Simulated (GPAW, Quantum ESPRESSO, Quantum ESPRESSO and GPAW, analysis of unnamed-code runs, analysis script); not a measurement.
## In_Al in AlN (P6_3mc): one cell, two programs (Quantum ESPRESSO and GPAW)

How far apart do two plane-wave programs put the levels and formation energies of In_Al in AlN (P6_3mc)? Both take a cell of 72 host atoms with 1 Al taken out and 1 In put in.

Program: Quantum ESPRESSO and GPAW. Level of theory: two programs on one cell. Results are calculated unless marked as measured.

### 1. The starting structure

The cell holds 72 atoms: 35 Al, 36 N and 1 In. Its edges and angles: a = 9.345 Å, b = 9.345 Å, c = 9.978 Å, α = 90.0°, β = 90.0°, γ = 120.0°. It derives from AlN (space group P6_3mc). Nearest the centre at fractional (0.444, 0.556, 0.500): In34 at 0.00 Å, N11 at 1.89 Å, N43 at 1.89 Å, N35 at 1.89 Å, N40 at 1.90 Å, Al9 at 3.08 Å, Al13 at 3.08 Å, Al41 at 3.08 Å.

Coordinates:

```
CELL_PARAMETERS angstrom
9.34497 0.00000 0.00000
-4.67248 8.09298 0.00000
0.00000 0.00000 9.97783
ATOMIC_POSITIONS crystal
Al 0.22222 0.11111 0.24956
Al 0.11111 0.22222 0.49956
N 0.22222 0.11111 0.44044
N 0.11111 0.22222 0.19044
Al 0.22222 0.11111 0.74956
Al 0.11111 0.22222 0.99956
N 0.22222 0.11111 0.94044
N 0.11111 0.22222 0.69044
Al 0.22222 0.44444 0.24956
Al 0.11111 0.55556 0.49956
N 0.22222 0.44444 0.44044
N 0.11111 0.55556 0.19044
Al 0.22222 0.44444 0.74956
Al 0.11111 0.55556 0.99956
N 0.22222 0.44444 0.94044
N 0.11111 0.55556 0.69044
Al 0.22222 0.77778 0.24956
Al 0.11111 0.88889 0.49956
N 0.22222 0.77778 0.44044
N 0.11111 0.88889 0.19044
Al 0.22222 0.77778 0.74956
Al 0.11111 0.88889 0.99956
N 0.22222 0.77778 0.94044
N 0.11111 0.88889 0.69044
Al 0.55556 0.11111 0.24956
Al 0.44444 0.22222 0.49956
N 0.55556 0.11111 0.44044
N 0.44444 0.22222 0.19044
Al 0.55556 0.11111 0.74956
Al 0.44444 0.22222 0.99956
N 0.55556 0.11111 0.94044
N 0.44444 0.22222 0.69044
Al 0.55556 0.44444 0.24956
In 0.44444 0.55556 0.49956
N 0.55556 0.44444 0.44044
N 0.44444 0.55556 0.19044
Al 0.55556 0.44444 0.74956
Al 0.44444 0.55556 0.99956
N 0.55556 0.44444 0.94044
N 0.44444 0.55556 0.69044
Al 0.55556 0.77778 0.24956
Al 0.44444 0.88889 0.49956
N 0.55556 0.77778 0.44044
N 0.44444 0.88889 0.19044
Al 0.55556 0.77778 0.74956
Al 0.44444 0.88889 0.99956
N 0.55556 0.77778 0.94044
N 0.44444 0.88889 0.69044
Al 0.88889 0.11111 0.24956
Al 0.77778 0.22222 0.49956
N 0.88889 0.11111 0.44044
N 0.77778 0.22222 0.19044
Al 0.88889 0.11111 0.74956
Al 0.77778 0.22222 0.99956
N 0.88889 0.11111 0.94044
N 0.77778 0.22222 0.69044
Al 0.88889 0.44444 0.24956
Al 0.77778 0.55556 0.49956
N 0.88889 0.44444 0.44044
N 0.77778 0.55556 0.19044
Al 0.88889 0.44444 0.74956
Al 0.77778 0.55556 0.99956
N 0.88889 0.44444 0.94044
N 0.77778 0.55556 0.69044
Al 0.88889 0.77778 0.24956
Al 0.77778 0.88889 0.49956
N 0.88889 0.77778 0.44044
N 0.77778 0.88889 0.19044
Al 0.88889 0.77778 0.74956
Al 0.77778 0.88889 0.99956
N 0.88889 0.77778 0.94044
N 0.77778 0.88889 0.69044
```

Known beforehand: the electronic dielectric constant, (4.51, 4.51, 4.73) along x, y and z, and the static one, (8.19, 8.19, 9.69) along x, y and z, from a response run on this crystal (DFPT, PBEsol, ph.x of Quantum ESPRESSO) at that run's own cell.

The cell's shortest repeat is 9.3 Å.

### 2. Quantum ESPRESSO: the charge states

Each charge needs its own total energy at its own relaxed structure. The first state starts from small random displacements of the atoms near the defect, and the others from the structure of a charge already relaxed. A uniform background keeps charged cells neutral.

Method: Quantum ESPRESSO plane-wave DFT, PBEsol, GBRV 1.5 PBEsol potentials. One state in full; the table below says how the others differ.

pw.in

```
&CONTROL
  calculation = 'relax'
  prefix = 'pwscf'
  outdir = './tmp'
  pseudo_dir = './pseudo'
  tprnfor = .true.
  disk_io = 'low'
  nstep = 70
  forc_conv_thr = 0.00097
  etot_conv_thr = 0.0001
/
&SYSTEM
  ibrav = 0
  nat = 72
  ntyp = 3
  ecutwfc = 40
  ecutrho = 324
  nbnd = 154
  occupations = 'fixed'
  nspin = 2
  starting_magnetization(1) = 0.1667
  starting_magnetization(2) = 0.1
  starting_magnetization(3) = 0.0385
  tot_magnetization = 1
  tot_charge = -1
  nosym = .true.
/
&ELECTRONS
  conv_thr = 7d-08
  electron_maxstep = 100
  mixing_beta = 0.3
/
&IONS
  ion_dynamics = 'bfgs'
/
ATOMIC_SPECIES
Al    26.9815 al_pbesol_v1.uspp.F.UPF
N     14.0070 n_pbesol_v1.2.uspp.F.UPF
In   114.8180 in_pbesol_v1.4.uspp.F.UPF
CELL_PARAMETERS angstrom
   9.3449669907   -0.0000000009    0.0000000000
  -4.6724836458    8.0929788935    0.0000000000
   0.0000000000    0.0000000000    9.9778323650
ATOMIC_POSITIONS crystal
Al     0.2219737048    0.1106194996    0.2497100952
Al     0.1073543284    0.2188674017    0.4999132345
[... 6 atom lines left out ...]
Al     0.2183163455    0.4422259562    0.2454964737
[... 1 atom line left out ...]
N      0.1999083901    0.4329185657    0.4334858655
[... 1 atom line left out ...]
Al     0.2194058515    0.4429563950    0.7552449496
[... 19 atom lines left out ...]
Al     0.5570169740    0.4425503739    0.2455950501
In     0.4434369495    0.5557074371    0.5001733690
N      0.5652917323    0.4343123052    0.4336322567
N      0.4443431603    0.5551433848    0.1920327022
Al     0.5571186029    0.4431001677    0.7551106400
[... 2 atom lines left out ...]
N      0.4446983766    0.5555069622    0.7111370399
Al     0.5572464391    0.7811095221    0.2455049412
[... 1 atom line left out ...]
N      0.5663623395    0.7992959122    0.4334983100
[... 1 atom line left out ...]
Al     0.5571440610    0.7807204908    0.7552167818
[... 26 atom lines left out ...]
N      0.7775909815    0.8885519188    0.6908979314
K_POINTS crystal
1
0.25 0.25 0.25 1.0
```

pp_potential.in

```
&INPUTPP
  prefix = 'pwscf'
  outdir = './tmp'
  filplot = 'potential.dat'
  plot_num = 11
/
&PLOT
  nfile = 1
  filepp(1) = 'potential.dat'
  iflag = 3
  output_format = 6
  fileout = 'potential.cube'
/
```

On the command line:

```sh
OMP_NUM_THREADS=1 mpirun -n 4 pw.x -in pw.in > pw.out
OMP_NUM_THREADS=1 mpirun -n 4 pp.x -in pp_potential.in > pp_potential.out
```

Output:

```text
[shortened: banners, details of potentials and solvers, and blank lines are left out]
     Message from routine setup:
     the system is metallic, specify occupations
     one sub-group per band group will be used
     scalapack distributed-memory algorithm (size of sub-group:  2*  2 procs)
     bravais-lattice index     =            0
     lattice parameter (alat)  =      17.6594  a.u.
     unit-cell volume          =    5092.3587 (a.u.)^3
     number of atoms/cell      =           72
     number of atomic types    =            3
     number of electrons       =       299.00 (up: 150.00, down: 149.00)
     number of Kohn-Sham states=          154
     kinetic-energy cutoff     =      40.0000  Ry
     charge density cutoff     =     324.0000  Ry
     scf convergence threshold =      7.0E-08
     mixing beta               =       0.3000
     number of iterations used =            8  plain     mixing
     energy convergence thresh.=      1.0E-04
[...]
k = 0.2500 0.4330 0.2341 ( 21770 PWs)   bands (ev):
    -7.7265  -7.4191  -7.3685  -7.2549  -6.9930  -6.9064  -6.5834  -6.5388
[...]
highest occupied, lowest unoccupied level (ev):    11.4111   11.7962
!    total energy              =   -1096.44689567 Ry
     estimated scf accuracy    <          5.3E-10 Ry
[...]
total magnetization       =     1.00 Bohr mag/cell
     absolute magnetization    =     1.07 Bohr mag/cell
     convergence has been achieved in   7 iterations
     Forces acting on atoms (cartesian axes, Ry/au):
     atom    1 type  1   force =     0.00003880    0.00012652    0.00012503
[...]
Total force =     0.002325     Total SCF correction =     0.000028
[...]
bfgs converged in  24 scf cycles and  23 bfgs steps
[...]
End of BFGS Geometry Optimization
     Final energy             =   -1096.4468956716 Ry
[...]
ATOMIC_POSITIONS (crystal)
Al               0.2218274067        0.1103215386        0.2500275806
[...]
JOB DONE.
```

Wall time 43 min (4 MPI ranks of Arm Neoverse V1, shared host); peak memory 2.4 GiB.

The runs, on 4 MPI ranks of Arm Neoverse V1, shared host:

```csv
charge,moment held (μB),k-points,occupations,outcome,force calls,largest force component (eV/Å),time
0,no spin,"one point at (¼, ¼, ¼)",fixed,converged,11,0.015,9.5 min
−1,1,"one point at (¼, ¼, ¼)",fixed,converged,24,0.020,43 min
+1,1,"one point at (¼, ¼, ¼)",fixed,converged,5,0.022,9.8 min
```

### 3. GPAW: the charge states

Each charge needs its own total energy at its own relaxed structure. GPAW starts from the structures that Quantum ESPRESSO relaxed in the same cell. A uniform background keeps charged cells neutral.

Method: GPAW plane-wave PAW DFT, PBEsol. One state in full; the table below says how the others differ.

run.py

```python
import numpy as np
from ase.io import read, write
from ase.parallel import parprint, world
from gpaw import GPAW, PW
from gpaw import setup_paths
from ase.optimize import BFGS

setup_paths.insert(0, '.')
atoms = read('POSCAR')
magmoms = np.zeros(len(atoms))
magmoms[[33, 42, 10, 34, 39]] = 1 / 5
atoms.set_initial_magnetic_moments(magmoms)
calc = GPAW(mode=PW(550),
            xc='PBEsol',
            kpts=[[0.25, 0.25, 0.25]],
            charge=-1,
            occupations={'name': 'fermi-dirac', 'width': 0.001, 'fixmagmom': True},
            nbands=158,
            convergence={'density': 1e-05, 'forces': 0.001},
            maxiter=150,
            symmetry='off',
            txt='gpaw.txt')
atoms.calc = calc
opt = BFGS(atoms, trajectory='relax.traj', logfile='-')
done = opt.run(fmax=0.025, steps=80)
parprint('Converged:', done)
energy = atoms.get_potential_energy()
forces = atoms.get_forces()
parprint(f'Energy: {energy:.6f} eV, largest force {np.linalg.norm(forces, axis=1).max():.4f} eV/A')
calc.write('gs.gpw')
write('final.xyz', atoms)
parprint('Moments:', atoms.get_magnetic_moments().round(3))
for s in range(calc.get_number_of_spins()):
    parprint('Levels (eV), spin', s, calc.get_eigenvalues(kpt=0, spin=s)[-16:].round(3))
field = calc.get_electrostatic_potential()
if world.rank == 0:
    np.save('potential.npy', field)
field = calc.get_pseudo_density()
if world.rank == 0:
    np.save('density.npy', field)
field = calc.get_pseudo_density(spin=0) - calc.get_pseudo_density(spin=1)
if world.rank == 0:
    np.save('spin.npy', field)
```

POSCAR

```
Al N  Al N  Al N  Al N  Al N  Al N  Al N  Al N  Al In N  Al N  Al N  Al N  Al N  Al N  Al N  Al N  Al N  Al N 
 1.0000000000000000
     9.3449669903622752   -0.0000000007526565    0.0000000000000000
    -4.6724836453524281    8.0929788937138198    0.0000000000000000
    -0.0000000000000000   -0.0000000000000000    9.9778323648025804
 Al  N   Al  N   Al  N   Al  N   Al  N   Al  N   Al  N   Al  N   Al  In  N   Al  N   Al  N   Al  N   Al  N   Al  N   Al  N   Al  N   Al  N   Al  N  
   2   2   2   2   2   2   2   2   2   2   2   2   2   2   2   2   1   1   2   2   2   2   2   2   2   2   2   2   2   2   2   2   2   2   2   2   2
Direct
  0.2218274067245136  0.1103215386175004  0.2500275806083921
  0.1085281648867559  0.2203123233797438  0.4989827659213338
[... 7 atom lines left out ...]
  0.1115395441737598  0.5548399322142611  0.4994796093806568
  0.1922343918336252  0.4272185335010054  0.4250158094720684
[... 14 atom lines left out ...]
  0.4449447068831181  0.2225090480040231  0.4995830936758495
[... 6 atom lines left out ...]
  0.5556940901985775  0.4439816707576660  0.2458592170017501
  0.4382790487541393  0.5620779742102615  0.5066969931091408
  0.5623516844008264  0.4372585856508084  0.4336145530525997
  0.4443458806204195  0.5554840176089172  0.1865594646855916
[... 3 atom lines left out ...]
  0.4463424322621354  0.5528600222104545  0.7324659214130946
[... 1 atom line left out ...]
  0.4450615295891837  0.8883398676765895  0.4995905838682249
  0.5729254223262150  0.8081798829863454  0.4246482882648532
[... 14 atom lines left out ...]
  0.7771639237079838  0.5548114035080111  0.4994286286727873
[... 7 atom lines left out ...]
  0.7796119339064327  0.8913843716822439  0.4988812475095421
[... 5 atom lines left out ...]
  0.7774642772664527  0.8882574404161245  0.6907537050953446
```

On the command line:

```sh
gpaw-setup -f PBEsol Al In N
OMP_NUM_THREADS=1 mpirun -n 4 gpaw python run.py > stdout
```

Output:

```text
[shortened: banners, details of potentials and solvers, and blank lines are left out]
Input parameters:
  mode=PW(ecut=550.0),
  charge=-1,
  convergence={'density': 1e-05, 'forces': 0.001},
  kpts=KPoints(kpts=array([[0.25, 0.25, 0.25]])),
  maxiter=150,
  nbands=158,
  occupations=Occupations(name='fermi-dirac', width=0.001, fixmagmom=True),
  symmetry=Symmetry(point_group=False, time_reversal=False),
  xc=XC(name='PBEsol')
Atoms  # Å, Bohr magnetons
|    | symbol |         x |        y |        z |    initial magnetic moments |
|  0 |     Al |  1.557494 | 0.892830 | 2.494733 | ( 0.0000,  0.0000,  0.0000) |
[...]
Unit cell  # Å
| periodic |         x |         y |        z |  lengths |     angles |
|      yes |  9.344967 | -0.000000 | 0.000000 | 9.344967 |  90.000000 |
|      yes | -4.672484 |  8.092979 | 0.000000 | 9.344967 |  90.000000 |
|      yes | -0.000000 | -0.000000 | 9.977832 | 9.977832 | 120.000001 |
[...]
|  0.00077 |  0.00124 |  0.00128 |  # Al   0
[...]
SCF iterations
|iter     | |      energy | eigst |  dens |force |  magmom |
[...]
Converged in 8 steps
[...]
Energy contributions relative to reference atoms: (reference = -443692.002893)
Energy contributions:
  Kinetic:         634.973534
  Coulomb:        -516.108929
  Zero:             -1.790680
  External:          0.000000
  Xc:             -653.665263
  Entropy:          -0.000000
[...]
Free energy:    -536.591339
  Extrapolated:   -536.591339
[...]
Total magnetic moment: (0.000000, 0.000000, 1.000000)
Local magnetic moments
|        x |        y |         z |
| 0.000000 | 0.000000 |  0.000731 |  # Al   0
[...]
Fermi levels: 10.581, 9.450
[...]
| band index |      eig [eV] | occ [0-1] |      eig [eV] | occ [0-1] |
|          0 |        -8.796 |     1.000 |        -8.783 |     1.000 |
[...]
Gap: 0.382 eV
[...]
Forces  # eV/Ang
|        x |        y |        z |
|  0.00262 | -0.00266 |  0.00633 |  # Al   0
[key lines of the parts left out:]
dipole moment: (-2.596787, -4.082729, 78.715713)  # |e|*Ang
```

The runs, on 4 MPI ranks of Arm Neoverse V1, shared host:

```csv
charge,moment held (μB),k-points,occupations,outcome,force calls,largest force component (eV/Å)
0,no spin,"one point at (¼, ¼, ¼)",0.001 eV wide,converged,2,0.020
−1,1,"one point at (¼, ¼, ¼)",0.001 eV wide,converged,3,0.019
+1,1,"one point at (¼, ¼, ¼)",0.001 eV wide,converged,3,0.012
```

### 4. Corrections

A charged cell interacts with its periodic copies and the background. The energy of a point charge, screened by the host's static dielectric constant, removes the leading part. The potential at far atoms (Gaussian weight of 0.7 Å), less the host's and less the model's, gives a shift, which enters times the charge. Each program has its own host run, band edges and elemental references.

Quantum ESPRESSO, by state, in eV:

```csv
charge,moment (μB),"energy over the host, electrons at the valence top",point-charge term,shift at far sites,its spread,correction
0,0,-1717.89,0.000,0.185,0.030,0.000
−1,1,-1713.06,0.261,0.219,0.045,0.042
+1,1,-1717.92,0.261,0.103,0.039,0.364
```

GPAW, by state, in eV:

```csv
charge,moment (μB),"energy over the host, electrons at the valence top",point-charge term,shift at far sites,its spread,correction
0,0,4.353,0.000,0.087,0.032,0.000
−1,1,9.084,0.261,0.122,0.048,0.139
+1,1,4.409,0.261,0.005,0.040,0.266
```

### 5. Side by side

Gap and levels in eV, each from its own valence top; in brackets without the correction:

```csv
program,gap,(+1/0),(0/−1)
Quantum ESPRESSO,4.075,-0.326 (0.039),4.869 (4.828)
GPAW,4.046,-0.322 (-0.056),4.870 (4.731)
```

Formation energies in eV, Fermi level at the valence top, the exchanged atoms taken from or given to their elements:

```csv
charge,Quantum ESPRESSO,GPAW,difference
+1,3.817,3.782,-0.035
0,3.491,3.460,-0.031
−1,8.360,8.331,-0.029
```

### 6. Results

```json
{
  "difference in the gap": "0.029 eV",
  "largest difference in a level": "0.004 eV",
  "largest difference in a formation energy": "0.035 eV"
}
```

The corrected levels differ by at most 0.004 eV, the gaps by 0.029 eV and the formation energies by 0.035 eV. Quantum ESPRESSO gives no stable level inside the gap between charges −1 and +1 (the lowest state changes at (+1/0) -0.33 and (0/−1) 4.87 eV), in a gap of 4.08 eV. GPAW gives no stable level inside the gap between charges −1 and +1 (the lowest state changes at (+1/0) -0.32 and (0/−1) 4.87 eV), in a gap of 4.05 eV. From the first structures the second relaxations gained under 0.001 eV. Uncorrected, the levels differ by up to 0.10 eV, since the programs set the zero of the potential differently; the shift at far sites takes that out. The remarks that follow take the numbers of Quantum ESPRESSO. Of the steps between neighbouring charges, (+1/0) (-0.33 eV) and (0/−1) (4.87 eV) lie outside the gap. Where such a step puts a carrier into a host band, it costs more at these k-points than at the band edge (no band-filling term is applied), and its value means little; where the carrier stays bound, the too small gap or a large relaxation puts the step outside. At charge +1 the farther half of the atoms holds 40 % of the site moments, so the unpaired carrier is spread over the cell. At this k-point the host supercell misses the unit cell's energy on a dense mesh by 0.016 eV an atom, so the levels may move on a mesh. At charge +1 the lowest empty level stands within 0.1 eV of the host's valence top or under it, so that hole isn't clearly bound. The foreign element is taken from its own standard phase; compounds that it forms with the host's elements would lower its chemical potential, for oxides and fluorides by several eV, and raise these energies as much. Where the chemical potentials rest on the N2 molecule, as in the limit rich in that element, it is taken at 0 K, with no correction of the binding and no zero-point energy. Core time for the states listed: 4.2 h with Quantum ESPRESSO, the first from displaced ideal sites and the others chained to it, on shared hosts. Agreement tests the programs, not the model: both share the functional, the cell, the sampling and the correction. Keep in mind: one k-point off the zone centre stands for the whole zone; PBEsol makes the gap too small and tends to spread out bound carriers; spin–orbit coupling, which can matter with heavy atoms, is left out.

[Logs are printed without paths, hosts, clocks, repeated set-up lines and the standing remarks that a program may print on its own settings, such as how far it seeks lower states.]

[Hosts, paths, dates, database ids (printed as entryN), source tags and the programs' standing remarks are cut or masked in the printed files.]

[Where a table of states has a column of steps, it counts the stored structures, which are thinned; the runs took as many ionic steps or more.]

[For some hosts the program warned that the k-mesh of the response run may be too coarse for force constants and the static dielectric constant; such warnings are not shown here.]

[This study's Quantum ESPRESSO runs used version 7.5.]
